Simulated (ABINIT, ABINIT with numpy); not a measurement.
# SiC (scaled on purpose to 0.96 of the tabulated volume): electron–phonon self-energy of the band edges in ABINIT, part 2 of 2

Wanted: Fan–Migdal and Debye–Waller terms at the band edges of SiC (scaled on purpose to 0.96 of the tabulated volume), and their convergence with the wavevector mesh.

ABINIT 10.8.3; DFT PBE, scalar-relativistic, plane waves, PseudoDojo norm-conserving pseudopotentials.

So far. Step 7 (The electron–phonon self-energy, k-mesh 16×16×16, fine …): On the mass shell the zero-point shift moves by +22 meV from the mesh before.

**8. Bands for the sum, k-mesh 24×24×24**

The geometry of step 4 again, with the k-mesh changed.

File nscf24_14.abi:

```
# bands on the mesh of the sum
iscf -2
getden_filepath "gso_DEN"
tolwfr 1.0d-16
nbdbuf 4
prtwf 1

# basis, mesh and filling
ecut 41.0
ngkpt 24 24 24
nshiftk 1
shiftk 0.0 0.0 0.0
istwfk *1
occopt 1
nband 18
nstep 100
diemac 9.0
prtebands 0
prtgsr 0

# cell and atoms
acell 3*1.0 Angstrom
rprim 
    -2.149550444 0.0 2.149550444
    0.0 2.149550444 2.149550444
    -2.149550444 2.149550444 0.0
ntypat 2
znucl 14 6
natom 2
typat 1 2
xred 
    0.0 0.0 0.0
    0.25 0.25 0.25
pp_dirpath "./pseudo"
pseudos "Si.upf, C.upf"
```

The mesh is denser.

The run is started by

```sh
$ OMP_NUM_THREADS=1 mpirun -n 5 abinit nscf24_14.abi > nscf24_14.log
```

Numbers of over 12 decimals in the logs are rounded to 6 here.

The log of the run:

```text
- input  file    -> nscf24_14.abi
- output file    -> nscf24_14.abo
- root for input  files -> nscf24_14i
- root for output files -> nscf24_14o

 Symmetries : space group F-4 3 m (#216); Bravais cF (face-center cubic)
================================================================================
 Values of the parameters that define the memory need of the present run
     intxc =       0    ionmov =       0      iscf =      -2    lmnmax =       6
     lnmax =       6     mgfft =      36  mpssoang =       3    mqgrid =    3001
[...]
[...]
                       outvars : Printing only first  50 k-points.
           xangst      0.0000000000E+00  0.0000000000E+00  0.0000000000E+00
[...]
xcart      0.0000000000E+00  0.0000000000E+00  0.0000000000E+00
                      -2.0310308165E+00  2.0310308165E+00  2.0310308165E+00
             xred      0.0000000000E+00  0.0000000000E+00  0.0000000000E+00
                       2.5000000000E-01  2.5000000000E-01  2.5000000000E-01
            znucl       14.00000    6.00000

================================================================================
```

Run time: 1.9 min. Hardware: 5 MPI ranks of Intel Xeon at 2.80GHz (Skylake/Cascade Lake), shared host; peak memory 0.11 GiB; 9.5 min of CPU time.

**9. The electron–phonon self-energy, k-mesh 24×24×24, fine mesh 24×24×24**

A denser mesh for the sum, with the potentials interpolated from the coarse one.

File eph_q24.abi:

```
# electron-phonon self-energy
optdriver 7
eph_task 4
getddb_filepath "merged_DDB"
getdvdb_filepath "merged_DVDB"
getwfk_filepath "nscf24_14o_WFK"
getpot_filepath "gso_POT"
ddb_ngqpt 4 4 4
eph_ngqpt_fine 24 24 24
eph_stern 1
eph_intmeth 1
zcut 0.01 eV
tmesh 0.0 100.0 9
gw_qprange 0
symsigma 1
eph_frohl_ntheta 12
nfreqsp 241
freqspmax 2.4 eV
prtphdos 0
mixprec 1
boxcutmin 1.1
tolwfr 1.0d-14

# basis, mesh and filling
ecut 41.0
ngkpt 24 24 24
nshiftk 1
shiftk 0.0 0.0 0.0
istwfk *1
occopt 1
nband 14
nstep 100
diemac 9.0
prtebands 0
prtgsr 0

# cell and atoms
acell 3*1.0 Angstrom
rprim 
    -2.149550444 0.0 2.149550444
    0.0 2.149550444 2.149550444
    -2.149550444 2.149550444 0.0
ntypat 2
znucl 14 6
natom 2
typat 1 2
xred 
    0.0 0.0 0.0
    0.25 0.25 0.25
pp_dirpath "./pseudo"
pseudos "Si.upf, C.upf"
```

The run is started by

```sh
$ OMP_NUM_THREADS=1 mpirun -n 5 abinit eph_q24.abi > eph_q24.log
```

The log of the run:

```text
- input  file    -> eph_q24.abi
- output file    -> eph_q24.abo
- root for input  files -> eph_q24i
- root for output files -> eph_q24o

 Symmetries : space group F-4 3 m (#216); Bravais cF (face-center cubic)
================================================================================
 Values of the parameters that define the memory need of the present run
     intxc =       0    ionmov =       0      iscf =       7    lmnmax =       6
     lnmax =       6     mgfft =      20  mpssoang =       3    mqgrid =    3001
[...]
tolwfr      1.00000000E-14
            tmesh      0.00000000E+00  1.00000000E+02  9.00000000E+00
            typat      1  2
           xangst      0.0000000000E+00  0.0000000000E+00  0.0000000000E+00
[...]
xcart      0.0000000000E+00  0.0000000000E+00  0.0000000000E+00
                      -2.0310308165E+00  2.0310308165E+00  2.0310308165E+00
             xred      0.0000000000E+00  0.0000000000E+00  0.0000000000E+00
                       2.5000000000E-01  2.5000000000E-01  2.5000000000E-01
             zcut      3.67493222E-04 Hartree
            znucl       14.00000    6.00000

================================================================================
```

It took 82 s on 5 MPI ranks; peak memory 0.25 GiB; 6.8 min of CPU time.

Bands 1 to 4 are filled. Self energy, by row:

```csv
T (K),k1,k2,k3,band,E_KS (eV),E_QP (eV),E_QP - E_KS (eV),Re Sigma(E_KS) (eV),Im Sigma(E_KS) (eV),Z,Fan-Migdal (eV),Debye-Waller (eV)
0,0,0,0,2,7.245,7.336,0.091,0.114,-0.003,0.8,-1.307,1.421
0,0,0,0,3,7.245,7.336,0.091,0.114,-0.003,0.8,-1.307,1.421
0,0,0,0,4,7.245,7.336,0.091,0.114,-0.003,0.8,-1.307,1.421
0,0,0,0,5,13.95,13.84,-0.108,-0.142,-0.052,0.757,-0.394,0.252
300,0,0,0,2,7.245,7.351,0.106,0.134,-0.006,0.792,-1.795,1.929
300,0,0,0,3,7.245,7.351,0.106,0.134,-0.006,0.792,-1.795,1.929
300,0,0,0,4,7.245,7.351,0.106,0.134,-0.006,0.792,-1.795,1.929
300,0,0,0,5,13.95,13.84,-0.115,-0.169,-0.07,0.68,-0.511,0.342
600,0,0,0,2,7.245,7.4,0.155,0.183,-0.019,0.847,-2.811,2.994
600,0,0,0,3,7.245,7.4,0.155,0.183,-0.019,0.847,-2.811,2.994
600,0,0,0,4,7.245,7.4,0.155,0.183,-0.019,0.847,-2.811,2.994
600,0,0,0,5,13.95,13.8,-0.146,-0.235,-0.116,0.62,-0.766,0.531
0,0.5,0.5,0,3,3.973,3.994,0.02,0.04,-0.072,0.512,-0.834,0.874
0,0.5,0.5,0,4,3.973,3.994,0.02,0.04,-0.072,0.512,-0.834,0.874
0,0.5,0.5,0,5,8.569,8.513,-0.056,-0.06,-0.001,0.928,-0.131,0.07
300,0.5,0.5,0,3,3.973,3.996,0.023,0.043,-0.087,0.529,-1.147,1.19
300,0.5,0.5,0,4,3.973,3.996,0.023,0.043,-0.087,0.529,-1.147,1.19
300,0.5,0.5,0,5,8.569,8.507,-0.062,-0.068,-0.001,0.907,-0.174,0.106
600,0.5,0.5,0,3,3.973,3.999,0.025,0.047,-0.127,0.535,-1.803,1.85
600,0.5,0.5,0,4,3.973,3.999,0.025,0.047,-0.127,0.535,-1.803,1.85
600,0.5,0.5,0,5,8.569,8.494,-0.075,-0.097,-0.006,0.776,-0.272,0.175
```

Non-adiabatic Allen-Heine-Cardona theory, fixed cell. The shift of the fundamental gap, on the mass shell by temperature:

```csv
temperature (K),"shift of the fundamental gap, on the mass shell (meV)"
0,-174
100,-177
200,-185
300,-202
400,-224
500,-251
600,-280
700,-312
800,-344
```

On the mass shell the zero-point shift moves by +3 meV from the mesh before.

**10. Self-energy on 24×24×24, no Fröhlich term, k-mesh 24×24×24, fine mesh 24×24×24**

eph_q24-nofrohl.abi, as its differences from eph_q24.abi of step 9:

```diff
@@ -15,3 +15,3 @@
 symsigma 1
-eph_frohl_ntheta 12
+eph_frohl_ntheta 0
 nfreqsp 241
```

The run is started by

```sh
$ OMP_NUM_THREADS=1 mpirun -n 5 abinit eph_q24-nofrohl.abi > eph_q24-nofrohl.log
```

The log of the run:

```text
- input  file    -> eph_q24-nofrohl.abi
- output file    -> eph_q24-nofrohl.abo
- root for input  files -> eph_q24-nofrohli
- root for output files -> eph_q24-nofrohlo

 Symmetries : space group F-4 3 m (#216); Bravais cF (face-center cubic)
================================================================================
 Values of the parameters that define the memory need of the present run
     intxc =       0    ionmov =       0      iscf =       7    lmnmax =       6
     lnmax =       6     mgfft =      20  mpssoang =       3    mqgrid =    3001
[...]
tolwfr      1.00000000E-14
            tmesh      0.00000000E+00  1.00000000E+02  9.00000000E+00
            typat      1  2
           xangst      0.0000000000E+00  0.0000000000E+00  0.0000000000E+00
[...]
xcart      0.0000000000E+00  0.0000000000E+00  0.0000000000E+00
                      -2.0310308165E+00  2.0310308165E+00  2.0310308165E+00
             xred      0.0000000000E+00  0.0000000000E+00  0.0000000000E+00
                       2.5000000000E-01  2.5000000000E-01  2.5000000000E-01
             zcut      3.67493222E-04 Hartree
            znucl       14.00000    6.00000

================================================================================
```

It took 66 s on 5 MPI ranks; peak memory 0.25 GiB.

This step gave:

- zero-point shift, linearised: -125 meV
- zero-point shift on the mass shell: -150 meV
- valence shift: 102 meV, on the mass shell, 0 K
- conduction shift: -48 meV, on the mass shell, 0 K
- gap shift at 300 K: -177 meV

Bands 1 to 4 are filled. Self energy, by row:

```csv
T (K),k1,k2,k3,band,E_KS (eV),E_QP (eV),E_QP - E_KS (eV),Re Sigma(E_KS) (eV),Im Sigma(E_KS) (eV),Z,Fan-Migdal (eV),Debye-Waller (eV)
0,0,0,0,2,7.245,7.326,0.081,0.102,-0.003,0.8,-1.32,1.421
0,0,0,0,3,7.245,7.326,0.081,0.102,-0.003,0.8,-1.32,1.421
0,0,0,0,4,7.245,7.326,0.081,0.102,-0.003,0.8,-1.32,1.421
0,0,0,0,5,13.95,13.85,-0.098,-0.129,-0.052,0.757,-0.382,0.252
300,0,0,0,2,7.245,7.341,0.096,0.121,-0.006,0.792,-1.808,1.929
300,0,0,0,3,7.245,7.341,0.096,0.121,-0.006,0.792,-1.808,1.929
300,0,0,0,4,7.245,7.341,0.096,0.121,-0.006,0.792,-1.808,1.929
300,0,0,0,5,13.95,13.84,-0.106,-0.157,-0.07,0.68,-0.499,0.342
600,0,0,0,2,7.245,7.39,0.145,0.171,-0.019,0.847,-2.823,2.994
600,0,0,0,3,7.245,7.39,0.145,0.171,-0.019,0.847,-2.823,2.994
600,0,0,0,4,7.245,7.39,0.145,0.171,-0.019,0.847,-2.823,2.994
600,0,0,0,5,13.95,13.81,-0.138,-0.222,-0.116,0.62,-0.754,0.531
0,0.5,0.5,0,3,3.973,3.987,0.014,0.027,-0.072,0.512,-0.847,0.874
0,0.5,0.5,0,4,3.973,3.987,0.014,0.027,-0.072,0.512,-0.847,0.874
0,0.5,0.5,0,5,8.569,8.525,-0.044,-0.048,-0.001,0.928,-0.118,0.07
300,0.5,0.5,0,3,3.973,3.989,0.016,0.03,-0.087,0.529,-1.159,1.19
300,0.5,0.5,0,4,3.973,3.989,0.016,0.03,-0.087,0.529,-1.159,1.19
300,0.5,0.5,0,5,8.569,8.518,-0.051,-0.056,-0.001,0.907,-0.161,0.106
600,0.5,0.5,0,3,3.973,3.992,0.019,0.035,-0.127,0.535,-1.816,1.85
600,0.5,0.5,0,4,3.973,3.992,0.019,0.035,-0.127,0.535,-1.816,1.85
600,0.5,0.5,0,5,8.569,8.503,-0.065,-0.084,-0.006,0.776,-0.259,0.175
```

Non-adiabatic Allen-Heine-Cardona theory, fixed cell. The shift of the fundamental gap, on the mass shell by temperature:

```csv
temperature (K),"shift of the fundamental gap, on the mass shell (meV)"
0,-150
100,-151
200,-160
300,-177
400,-200
500,-226
600,-255
700,-287
800,-320
```

This run: without the analytic Froehlich term at the zone centre.

The two runs compared:

```csv
quantity,this run,reference run on the same mesh,difference
zero-point shift on the mass shell (meV),-150,-174,24
"valence shift (meV, on the mass shell, 0 K)",102,114,-12
"conduction shift (meV, on the mass shell, 0 K)",-48,-60,12
gap shift at 300 K (meV),-177,-202,25
```

The two runs differ clearly in the conduction shift: -48 meV, on the mass shell, 0 K against -60 meV, on the mass shell, 0 K.

**11. Convergence with the mesh**

This step: DFT PBE, scalar-relativistic, plane waves, PseudoDojo norm-conserving pseudopotentials (ABINIT with numpy post-processing).

Hardware: a CPU of Intel Xeon at 2.80GHz (Skylake/Cascade Lake), shared host.

Fundamental gap on each mesh; potentials interpolated from the coarse mesh. Series, by row:

```csv
mesh of the sum,Kohn-Sham gap (eV),"zero-point shift, linearised quasiparticle equation (meV)",zero-point shift on the mass shell (meV),the same without the Froehlich term at the zone centre (meV),shift at 300 K on the mass shell (meV),CPU time with the phonons (s)
4x4x4,1.324,-209,-281,-147,-297,8185
8x8x8,1.324,-176,-199,-125,-222,8241
16x16x16,1.324,-153,-177,-139,-202,8516
24x24x24,1.324,-147,-174,-150,-202,9121
```

**12. Outcome**

```json
{
 "Kohn–Sham gap": "1.32 eV",
 "zero-point shift of the gap, 4×4×4 wavevectors": "-281 meV on the mass shell, -209 meV linearised",
 "zero-point shift of the gap, 8×8×8 wavevectors": "-199 meV on the mass shell, -176 meV linearised",
 "zero-point shift of the gap, 16×16×16 wavevectors": "-177 meV on the mass shell, -153 meV linearised",
 "zero-point shift of the gap, 24×24×24 wavevectors": "-174 meV on the mass shell, -147 meV linearised",
 "shift at 300 K, densest mesh": "-202 meV"
}
```

**Reading.** Zero-point motion shifts the gap of SiC (scaled on purpose to 0.96 of the tabulated volume) by -174 meV on the densest mesh, 13 % of the Kohn–Sham gap, and heating to 300 K adds -28 meV. The cell is of space group F-43m, at a pressure of 13 GPa at this level. On the densest mesh the valence top moves by +114 meV and the conduction bottom by -60 meV at 0 K. The last refinement of the mesh changed the shift by +3 meV, which is small against the shift. The Fröhlich pole makes the plain sum converge as a + b/N at large N. The last two meshes, N = 16 and 24, extrapolate to a = -172 meV, against -174 meV with the analytic term on the densest mesh; coarser meshes do not yet follow the law. Without the analytic Fröhlich term at the zone centre the densest mesh gives -150 meV against -174 meV with it. The difference is the size of the analytic term on this mesh. Thermal expansion and anharmonic terms are left out, and cutoffs and meshes are modest. On the mass shell means the self-energy taken at the Kohn–Sham level; linearised means that value times the weight Z.

[Launcher and loader lines and one remark on files are left out of these logs.]

[Logs are printed without paths, hosts, clocks, repeated set-up lines and the standing remarks that a program may print on its own settings, such as how far it seeks lower states.]

[Hosts, paths, dates, database ids (printed as entryN), source tags and the programs' standing remarks are cut or masked in the printed files.]
